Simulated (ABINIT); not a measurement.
## TaNbAg2O6 (P4/mmm): G0W0 on several meshes in ABINIT

How does the mesh move the gap of TaNbAg2O6 (P4/mmm)?

Main program and level: ABINIT 10.8.3; LDA and many-body steps on it, plane waves.

### Step 1. Starting point

It takes space group P4/mmm (No. 123, tetragonal). The conventional cell has a = 4.009 Å, b = 4.009 Å, c = 8.022 Å, α = 90.00°, β = 90.00°, γ = 90.00°. Ta has 6 O at 1.99 to 2.00 Å nearest. Nearest to Nb lie 6 O at 2.00 to 2.02 Å. Nearest to Ag lie 12 O at 2.83 to 2.84 Å. Nearest to O lie 2 Nb at 2.00 Å. Nearest to O lie 2 Ta at 2.00 Å. Nearest to O lie 1 Ta at 1.99 Å and 1 Nb at 2.02 Å. Farther neighbours and most contacts between anions are not listed.

The cell and positions are those that the Materials Project relaxed with its own functionals (PBE, PBE+U or r2SCAN), kept fixed. Spin-orbit coupling is left out unless a step names it.

### Step 2. Empty states on the mesh, 2×2×1 mesh, 283 bands

This step: ABINIT 10.8.3; DFT, LDA, plane waves, norm-conserving pseudopotentials.

The sums over transitions need many empty states on a uniform mesh; this step solves for them.

File run.abi:

```
acell 3*1.0 Angstrom
rprim 
  4.008597000000 0.000000000000 0.000000000000
  0.000000000000 4.008597000000 0.000000000000
  0.000000000000 0.000000000000 8.022233000000
ntypat 4
znucl 73 41 47 8
natom 10
typat 1 2 3 3 4 4 4 4 4 4
xred 
  0.500000000000 0.500000000000 0.500000000000
  0.500000000000 0.500000000000 0.000000000000
  0.000000000000 0.000000000000 0.750000000000
  0.000000000000 0.000000000000 0.250000000000
  0.500000000000 0.000000000000 0.000000000000
  0.500000000000 0.000000000000 0.500000000000
  0.500000000000 0.500000000000 0.748523000000
  0.500000000000 0.500000000000 0.251477000000
  0.000000000000 0.500000000000 0.000000000000
  0.000000000000 0.500000000000 0.500000000000
pp_dirpath "pseudos"
pseudos "Ta.upf, Nb.upf, Ag.upf, O.upf"
ecut 39
ngkpt 2 2 1
nshiftk 1
shiftk 0 0 0
kptopt 1
chksymbreak 0
iscf -2
irdden 1
istwfk *1
nband 283
nbdbuf 24
tolwfr 1e-09
nstep 60
prtvol 0
indata_prefix "in"
outdata_prefix "out"
tmpdata_prefix "tmp"
```

Launch:

```console
OMP_NUM_THREADS=1 mpirun -n 4 abinit run.abi > log
```

Numbers of over 12 decimals in the logs are rounded to 6 here.

The program printed:

```text
.Version 10.8.3 of ABINIT. v10.8.2 released Aug 2026.

 Symmetries : space group P4/m m m (#123); Bravais tP (primitive tetrag.)
[... echo of the input left out ...]
== DATASET  1 ==================================================================
-   mpi_nproc: 4, omp_nthreads: 1 (-1 if OMP is not activated)
-    --> not optimal distribution: autoparal keyword recommended in input file <--

--- !DatasetInfo
iteration_state: {dtset: 1, }
dimensions: {natom: 10, nkpt: 3, mband: 283, nsppol: 1, nspinor: 1, nspden: 1, mpw: 10142, }
cutoff_energies: {ecut:  39.0, pawecutdg:  -1.0, }
[...]
2.97573    2.98909    2.99298    2.99376    2.99376    3.00498    3.01034    3.01679
   3.01779    3.05199    3.05204    3.06871    3.06913    3.06986    3.08179    3.08380
   3.09269    3.09759    3.10427
 prteigrs : prtvol=0 or 1, do not print more k-points.

== END DATASET(S) ==============================================================
================================================================================

 -outvars: echo values of variables after computation  --------
            nband         283
             nkpt           3
          spgroup         123
 [... the other variables as echoed above ...]

 Calculation completed.
```

Wall time 5.4 min (4 MPI ranks of Arm Neoverse N1, shared host); peak memory 0.49 GiB.

This step gave:

```
gap                                                           : 1.353 eV
k of the valence top                                          : 0.5, 0, 0
k of the conduction bottom                                    : 0, 0, 0
least direct gap                                              : 1.543 eV
k points computed                                             : 3
lowest point of the top converged band, above the valence top : 72.3918 eV
```

On this mesh the gap is 1.353 eV.

The density comes from a self-consistent run that is not shown.

### Step 3. Screening, 2×2×1 mesh, 135 bands, screening to 114.3 eV

The RPA dielectric matrix is built and inverted for each q.

This step: RPA screening on LDA, plane waves, norm-conserving pseudopotentials.

run.abi: that of step 2 with these lines changed.

```diff
@@ -28,10 +28,11 @@
 chksymbreak 0
-iscf -2
-irdden 1
 istwfk *1
-nband 283
-nbdbuf 24
-tolwfr 1e-09
-nstep 60
-prtvol 0
+occopt 1
+irdwfk 1
+optdriver 3
+nband 135
+ecuteps 4.2
+inclvkb 2
+awtr 1
+symchi 1
 indata_prefix "in"
```

The program printed:

```text
.Version 10.8.3 of ABINIT. v10.8.2 released Aug 2026.

 Symmetries : space group P4/m m m (#123); Bravais tP (primitive tetrag.)
[... echo of the input left out ...]
== DATASET  1 ==================================================================
-   mpi_nproc: 4, omp_nthreads: 1 (-1 if OMP is not activated)

--- !DatasetInfo
iteration_state: {dtset: 1, }
dimensions: {natom: 10, nkpt: 3, mband: 135, nsppol: 1, nspinor: 1, nspden: 1, mpw: 10142, }
cutoff_energies: {ecut:  39.0, pawecutdg:  -1.0, }
electrons: {nelect:   1.00000000E+02, charge:   0.00000000E+00, occopt:   1.00000000E+00, tsmear:   1.00000000E-02, }

 SCREENING: Calculation of the susceptibility and dielectric matrices

 Based on a program developped by R.W. Godby, V. Olevano, G. Onida, and L. Reining.
 Incorporated in ABINIT by V. Olevano, G.-M. Rignanese, and M. Torrent.
.Using double precision arithmetic ; gwpc =  8

[... cell and pseudopotentials left out ...]
--------------------------------------------------------------------------------

 ==== K-mesh for the wavefunctions ====
 Number of points in the irreducible wedge :     3
[... list of points left out ...]
 Together with 16 symmetry operations and time-reversal symmetry
 yields     4 points in the full Brillouin Zone.

 ==== Q-mesh for the screening function ====
 Number of points in the irreducible wedge :     3
[... list of points left out ...]
 Together with 16 symmetry operations and time-reversal symmetry
 yields     4 points in the full Brillouin Zone.

 setmesh: FFT mesh size selected  =    30x   30x   60
          total number of points  =        54000

 vcoul_init : cutoff-mode = AUXILIARY_FUNCTION
 q-points for optical limit:   1
     1)      0.000010    0.000020    0.000030

- screening: taking advantage of time-reversal symmetry
- Maximum band index for partially occupied states nbvw = 50
- Remaining bands to be divided among processors   nbcw = 85
- Number of bands treated by each node ~21

 Number of electrons calculated from density =  100.0000; Expected =  100.0000
 average of density, n =  0.114954
 r_s =    1.2758
 omega_plasma =   32.7052 [eV]

 calculating chi0 at frequencies [eV] :
  1    0.000000E+00    0.000000E+00
  2    0.000000E+00    3.270523E+01

--------------------------------------------------------------------------------
  q-point number  1        q = ( 0.000000, 0.000000, 0.000000) [r.l.u.]
--------------------------------------------------------------------------------
[... chi0 elements left out ...]
 For q-point:  0.000010 0.000020 0.000030
  dielectric constant =  14.7214
  dielectric constant without local fields =  15.4876

  Average fulfillment of the sum rule on Im[epsilon] for q-point    1 :     42.83  [%]
[... wings left out ...]
  q-point number  2        q = ( 0.500000, 0.000000, 0.000000) [r.l.u.]
--------------------------------------------------------------------------------
[... chi0 elements left out ...]
  Average fulfillment of the sum rule on Im[epsilon] for q-point    2 :     45.27  [%]

 [... 1 further q-points ...]
```

Run time: 98 s. Hardware: 4 MPI ranks; peak memory 1.9 GiB.

This step gave:

| Quantity | Value |
| --- | --- |
| ε∞ with local fields, on this mesh, along the program's q direction | 14.72 |
| the same without local fields | 15.49 |
| plasma frequency | 32.71 eV |
| plane waves in the screening matrix | 353 |

Local fields lower ε∞ by 5 %. On a Γ-centred mesh this coarse the value itself is usually too large, while a short band sum pulls it down.

### Step 4. 2×2×1

The self-energy is evaluated for the states that the input lists, and the levels follow from it, in one-shot runs by the linearised quasiparticle equation.

This step: G0W0 on LDA, plane waves, norm-conserving pseudopotentials.

run.abi: that of step 3 with these lines changed.

```diff
@@ -31,8 +31,17 @@
 irdwfk 1
-optdriver 3
+optdriver 4
 nband 135
+gwcalctyp 0
+ecutsigx 39
+symsigma 1
+nkptgw 2
+kptgw 
+  0.5000000000 0.0000000000 0.0000000000
+  0.0000000000 0.0000000000 0.0000000000
+bdgw 
+  49 52
+  49 52
 ecuteps 4.2
-inclvkb 2
-awtr 1
-symchi 1
+irdscr 1
+ppmodel 1
 indata_prefix "in"
```

The program printed:

```text
.Version 10.8.3 of ABINIT. v10.8.2 released Aug 2026.

 Symmetries : space group P4/m m m (#123); Bravais tP (primitive tetrag.)
[... echo of the input left out ...]
== DATASET  1 ==================================================================
-   mpi_nproc: 4, omp_nthreads: 1 (-1 if OMP is not activated)

--- !DatasetInfo
iteration_state: {dtset: 1, }
dimensions: {natom: 10, nkpt: 3, mband: 135, nsppol: 1, nspinor: 1, nspden: 1, mpw: 10142, }
cutoff_energies: {ecut:  39.0, pawecutdg:  -1.0, }
electrons: {nelect:   1.00000000E+02, charge:   0.00000000E+00, occopt:   1.00000000E+00, tsmear:   1.00000000E-02, }

 SIGMA: Calculation of the GW corrections

 Based on a program developped by R.W. Godby, V. Olevano, G. Onida, and L. Reining.
 Incorporated in ABINIT by V. Olevano, G.-M. Rignanese, and M. Torrent.
.Using double precision arithmetic ; gwpc =  8

[... cell and pseudopotentials left out ...]
--------------------------------------------------------------------------------

 ==== K-mesh for the wavefunctions ====
 Number of points in the irreducible wedge :     3
[... list of points left out ...]
 Together with 16 symmetry operations and time-reversal symmetry
 yields     4 points in the full Brillouin Zone.

 ==== Q-mesh for screening function ====
 Number of points in the irreducible wedge :     3
[... list of points left out ...]
 Together with 16 symmetry operations and time-reversal symmetry
 yields     4 points in the full Brillouin Zone.

 vcoul_init : cutoff-mode = AUXILIARY_FUNCTION
 q-points for optical limit:   1
     1)      0.000010    0.000020    0.000030
 setmesh: FFT mesh size selected  =    45x   45x   90
          total number of points  =       182250

 Number of electrons calculated from density =  100.0000; Expected =  100.0000
 average of density, n =  0.114954
 r_s =    1.2758
 omega_plasma =   32.7052 [eV]

 === KS Band Gaps ===
  >>>> For spin  1
   Minimum direct gap =   1.5427 [eV], located at k-point      :   0.0000  0.0000  0.0000
   Fundamental gap    =   1.3530 [eV], Top of valence bands at :   0.5000  0.0000  0.0000
                                       Bottom of conduction at :   0.0000  0.0000  0.0000
 SIGMA fundamental parameters:
 PLASMON POLE MODEL  1
 number of plane-waves for SigmaX                10119
 number of plane-waves for SigmaC and W            353
 number of plane-waves for wavefunctions         10119
 number of bands                                   135
 number of independent spin polarizations            1
 number of spinorial components                      1
 number of k-points in IBZ                           3
 number of q-points in IBZ                           3
 number of symmetry operations                      16
 number of k-points in BZ                            4
 number of q-points in BZ                            4
 number of frequencies for dSigma/dE                 9
 frequency step for dSigma/dE [eV]                0.25
 number of omega for Sigma on real axis              0
 max omega for Sigma on real axis  [eV]           0.00
 zcut for avoiding poles [eV]                     0.10

 EPSILON^-1 parameters (SCR file):
 dimension of the eps^-1 matrix on file            353
 dimension of the eps^-1 matrix used               353
 number of plane-waves for wavefunctions         10119
 number of bands                                   135
 number of q-points in IBZ                           3
 number of frequencies                               2
 number of real frequencies                          1
 number of imag frequencies                          1

 matrix elements of self-energy operator (all in [eV])

 Perturbative Calculation

--- !SelfEnergy_ee
iteration_state: {dtset: 1, }
kpoint     : [   0.500,    0.000,    0.000, ]
spin       : 1
KS_gap     :    1.566
QP_gap     :    2.823
Delta_QP_KS:    1.257
data: !SigmaeeData |
     Band     E0 <VxcDFT>   SigX SigC(E0)      Z dSigC/dE  Sig(E)    E-E0       E
       49   5.648 -22.907 -28.750   5.797   0.778  -0.286 -22.942  -0.036   5.613
       50   5.832 -21.305 -26.516   5.551   0.766  -0.306 -21.045   0.260   6.093
       51   7.398 -15.771  -9.536  -4.363   0.811  -0.233 -14.253   1.518   8.916
       52   9.630 -18.672 -12.544  -4.090   0.777  -0.287 -17.089   1.583  11.214

--- !SelfEnergy_ee
iteration_state: {dtset: 1, }
kpoint     : [   0.000,    0.000,    0.000, ]
spin       : 1
KS_gap     :    1.543
QP_gap     :    3.026
Delta_QP_KS:    1.483
data: !SigmaeeData |
     Band     E0 <VxcDFT>   SigX SigC(E0)      Z dSigC/dE  Sig(E)    E-E0       E
       49   5.643 -22.907 -28.755   5.787   0.778  -0.286 -22.955  -0.047   5.595
       50   5.643 -22.907 -28.755   5.787   0.778  -0.286 -22.955  -0.047   5.595
       51   7.185 -16.383 -10.292  -4.311   0.807  -0.239 -14.947   1.436   8.621
       52   7.337 -12.228  -6.863  -4.066   0.826  -0.210 -11.154   1.074   8.411

== END DATASET(S) ==============================================================
================================================================================

 -outvars: echo values of variables after computation  --------
           etotal      0.0000000000E+00
            nband         135
             nkpt           3
          spgroup         123
 [... the other variables as echoed above ...]

 Calculation completed.
```

Elapsed: 21 s, on 4 MPI ranks; peak memory 1.1 GiB; 84 s of CPU time.

This step gave:

* G0W0 gap on the points computed: 2.318 eV
* starting gap on the mesh: 1.353 eV
* k of the valence top: 0.5, 0, 0
* k of the conduction bottom: 0, 0, 0
* Z at the valence top: 0.766
* Z at the conduction bottom: 0.826
* least direct G0W0 gap on the computed points: 2.816 eV

The gap on the mesh goes from 1.35 eV to 2.32 eV, a correction of +0.97 eV.

### Step 5. Empty states on the mesh, 4×4×2 mesh, 147 bands

This step: DFT, LDA, plane waves, norm-conserving pseudopotentials.

run.abi: that of step 4 with these lines changed.

```diff
@@ -23,3 +23,3 @@
 ecut 39
-ngkpt 2 2 1
+ngkpt 4 4 2
 nshiftk 1
@@ -28,20 +28,10 @@
 chksymbreak 0
+iscf -2
+irdden 1
 istwfk *1
-occopt 1
-irdwfk 1
-optdriver 4
-nband 135
-gwcalctyp 0
-ecutsigx 39
-symsigma 1
-nkptgw 2
-kptgw 
-  0.5000000000 0.0000000000 0.0000000000
-  0.0000000000 0.0000000000 0.0000000000
-bdgw 
-  49 52
-  49 52
-ecuteps 4.2
-irdscr 1
-ppmodel 1
+nband 147
+nbdbuf 12
+tolwfr 1e-09
+nstep 60
+prtvol 0
 indata_prefix "in"
```

The program printed:

```text
.Version 10.8.3 of ABINIT. v10.8.2 released Aug 2026.

 Symmetries : space group P4/m m m (#123); Bravais tP (primitive tetrag.)
[... echo of the input left out ...]
== DATASET  1 ==================================================================
-   mpi_nproc: 4, omp_nthreads: 1 (-1 if OMP is not activated)

--- !DatasetInfo
iteration_state: {dtset: 1, }
dimensions: {natom: 10, nkpt: 12, mband: 147, nsppol: 1, nspinor: 1, nspden: 1, mpw: 10176, }
cutoff_energies: {ecut:  39.0, pawecutdg:  -1.0, }
[...]
1.54869    1.54933    1.55199    1.59057    1.60180    1.60180    1.60666    1.61216
   1.61216    1.63187    1.63665    1.64886    1.64886    1.73773    1.73776    1.73793
   1.74696    1.74710    1.75657
 prteigrs : prtvol=0 or 1, do not print more k-points.

== END DATASET(S) ==============================================================
================================================================================

 -outvars: echo values of variables after computation  --------
            nband         147
             nkpt          12
          spgroup         123
 [... the other variables as echoed above ...]

 Calculation completed.
```

It took 5.4 min on 4 MPI ranks; peak memory 0.67 GiB.

This step gave:

```yaml
gap: 1.353 eV
k_of_the_valence_top: 0.5, 0, 0
k_of_the_conduction_bottom: 0, 0, 0
least_direct_gap: 1.543 eV
k_points_computed: 12
lowest_point_of_the_top_converged_band_above_the_valence_top: 37.75 eV
```

On this mesh the gap is 1.353 eV.

### Step 6. Screening, 4×4×2 mesh, 135 bands, screening to 114.3 eV

This step: RPA screening on LDA, plane waves, norm-conserving pseudopotentials.

run.abi: that of step 5 with these lines changed.

```diff
@@ -28,10 +28,11 @@
 chksymbreak 0
-iscf -2
-irdden 1
 istwfk *1
-nband 147
-nbdbuf 12
-tolwfr 1e-09
-nstep 60
-prtvol 0
+occopt 1
+irdwfk 1
+optdriver 3
+nband 135
+ecuteps 4.2
+inclvkb 2
+awtr 1
+symchi 1
 indata_prefix "in"
```

The program printed:

```text
.Version 10.8.3 of ABINIT. v10.8.2 released Aug 2026.

 Symmetries : space group P4/m m m (#123); Bravais tP (primitive tetrag.)
[... echo of the input left out ...]
== DATASET  1 ==================================================================
-   mpi_nproc: 4, omp_nthreads: 1 (-1 if OMP is not activated)

--- !DatasetInfo
iteration_state: {dtset: 1, }
dimensions: {natom: 10, nkpt: 12, mband: 135, nsppol: 1, nspinor: 1, nspden: 1, mpw: 10176, }
cutoff_energies: {ecut:  39.0, pawecutdg:  -1.0, }
electrons: {nelect:   1.00000000E+02, charge:   0.00000000E+00, occopt:   1.00000000E+00, tsmear:   1.00000000E-02, }

 SCREENING: Calculation of the susceptibility and dielectric matrices

 Based on a program developped by R.W. Godby, V. Olevano, G. Onida, and L. Reining.
 Incorporated in ABINIT by V. Olevano, G.-M. Rignanese, and M. Torrent.
.Using double precision arithmetic ; gwpc =  8

[... cell and pseudopotentials left out ...]
--------------------------------------------------------------------------------

 ==== K-mesh for the wavefunctions ====
 Number of points in the irreducible wedge :    12
[... list of points left out ...]
 Together with 16 symmetry operations and time-reversal symmetry
 yields    32 points in the full Brillouin Zone.

 ==== Q-mesh for the screening function ====
 Number of points in the irreducible wedge :    12
[... list of points left out ...]
 Together with 16 symmetry operations and time-reversal symmetry
 yields    32 points in the full Brillouin Zone.

 setmesh: FFT mesh size selected  =    30x   30x   60
          total number of points  =        54000

 vcoul_init : cutoff-mode = AUXILIARY_FUNCTION
 q-points for optical limit:   1
     1)      0.000010    0.000020    0.000030

- screening: taking advantage of time-reversal symmetry
- Maximum band index for partially occupied states nbvw = 50
- Remaining bands to be divided among processors   nbcw = 85
- Number of bands treated by each node ~21

 Number of electrons calculated from density =  100.0000; Expected =  100.0000
 average of density, n =  0.114954
 r_s =    1.2758
 omega_plasma =   32.7052 [eV]

 calculating chi0 at frequencies [eV] :
  1    0.000000E+00    0.000000E+00
  2    0.000000E+00    3.270523E+01

--------------------------------------------------------------------------------
  q-point number  1        q = ( 0.000000, 0.000000, 0.000000) [r.l.u.]
--------------------------------------------------------------------------------
[... chi0 elements left out ...]
 For q-point:  0.000010 0.000020 0.000030
  dielectric constant =   8.0279
  dielectric constant without local fields =   8.3635

  Average fulfillment of the sum rule on Im[epsilon] for q-point    1 :     42.96  [%]
[... wings left out ...]
  q-point number  2        q = ( 0.250000, 0.000000, 0.000000) [r.l.u.]
--------------------------------------------------------------------------------
[... chi0 elements left out ...]
  Average fulfillment of the sum rule on Im[epsilon] for q-point    2 :     50.73  [%]

 [... 10 further q-points ...]
```

Run time: 13 min. Hardware: 4 MPI ranks; peak memory 4.4 GiB.

This step gave:

```
ε∞ with local fields, on this mesh, along the program's q direction : 8.028
the same without local fields                                       : 8.364
plasma frequency                                                    : 32.71 eV
plane waves in the screening matrix                                 : 353
```

[end of part 1 of 2]

[Paths, hosts, dates, memory and timing lines, banners, echoed tables and standing remarks are left out of the program output.]

[Logs are printed without paths, hosts, clocks, repeated set-up lines and the standing remarks that a program may print on its own settings, such as how far it seeks lower states.]

[Runs of the session that timed out or met a known fault of the program may be left out.]

[Hosts, paths, dates, database ids (printed as entryN), source tags and the programs' standing remarks are cut or masked in the printed files.]

[G0W0 gaps are taken among the corrected bands and points alone; a level outside them can change the order at an edge.]

[Where the unnamed code stands beside ABINIT at settings called matched, ABINIT's density can come from a denser mesh and the files from another edition; pairs whose starting gaps differed by over 0.03 eV were left out, so agreement reads better than it is.]
